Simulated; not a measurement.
# Ge (Fd-3m, 2 atoms in the cell): in-plane stress against strain, fitted and tested on a withheld row

System: Ge (Fd-3m, 2 atoms in the cell), 2 Ge in the cell. From the study “Ge (Fd-3m, 2 atoms in the cell): modes against biaxial strain in the (001) plane”.

Method: DFT r2SCAN, scalar-relativistic, plane waves, PAW; PAW set soft_1. Settings shared by all rows: cutoff 500 eV, 12×12×12 k-mesh, Gaussian occupations, smearing width 0.02 eV. The PAW files were made for PBE; the program adapts parts of them to the functional of the run, but their partial waves stay those of PBE, an approximation that was not tested in this session. Only the zone centre was solved, so an instability at another wavevector cannot show here. The k mesh is shifted off Γ, so the gap on the mesh misses a band edge that lies there. The shift also lowers the symmetry that the program can use, which splits degenerate modes slightly; labels are left out.

Stress is positive in compression; energies are extrapolated to zero smearing, and E0 is that at rest; the edges not held and the atoms are relaxed in each cell; all runs use 12×12×12 k points and Gaussian smearing of 0.02 eV.

Computed values, one withheld:

```csv
strain (%),in-plane stress (GPa)
-4,6.55
-3,4.72
-2,3.02
-1,1.45
0,0.00
1,-1.34
2,?
3,-3.70
4,-4.74
```

Fit the rows given and predict the in-plane stress at strain = 2 %.

**Law.** Hooke's law makes the stress proportional to the strain at first, and higher-order elasticity bends the line, so a cubic is fitted; stress is positive in compression. In symbols, σ = c0 + c1 x + c2 x² + c3 x³, x in %, with in-plane stress in GPa.

**Fit.** Least squares on 8 rows gives c0 = -9.9050e-4, c1 = -1.3931, c2 = 0.056653 and c3 = -0.0011311.

```csv
strain (%),computed,fit,computed − fit
-4,6.55,6.550,0.000
-3,4.72,4.719,0.001
-2,3.02,3.021,-0.001
-1,1.45,1.450,0.000
0,0.00,-0.001,0.001
1,-1.34,-1.339,-0.001
3,-3.70,-3.701,0.001
4,-4.74,-4.739,-0.001
```

The slope at zero strain gives a biaxial modulus of −100 c1 = 139 GPa in the (001) plane.

**Prediction.** At strain = 2 % the law predicts -2.570 GPa. The computed value is -2.57 GPa, within one unit of its last digit of the prediction. The row lies between fitted rows, so this is an interpolation. The miss is of the size of the rounding of the printed values.

Measured cost of this study's runs, whether or not they are used above (r2SCAN, Ge, 2 atoms, k-mesh 12×12×12, cutoff 500 eV), all on 4 threads of Arm Neoverse V2, shared host:

| run | runs | wall time |
| --- | --- | --- |
| cell relaxation | 10 | 6.1 to 35 s each |
| DFPT phonons | 9 | 38 s to 2.2 min each |

[Logs are printed without paths, hosts, clocks, repeated set-up lines and the standing remarks that a program may print on its own settings, such as how far it seeks lower states.]

[Hosts, paths, dates, database ids (printed as entryN), source tags and the programs' standing remarks are cut or masked in the printed files.]
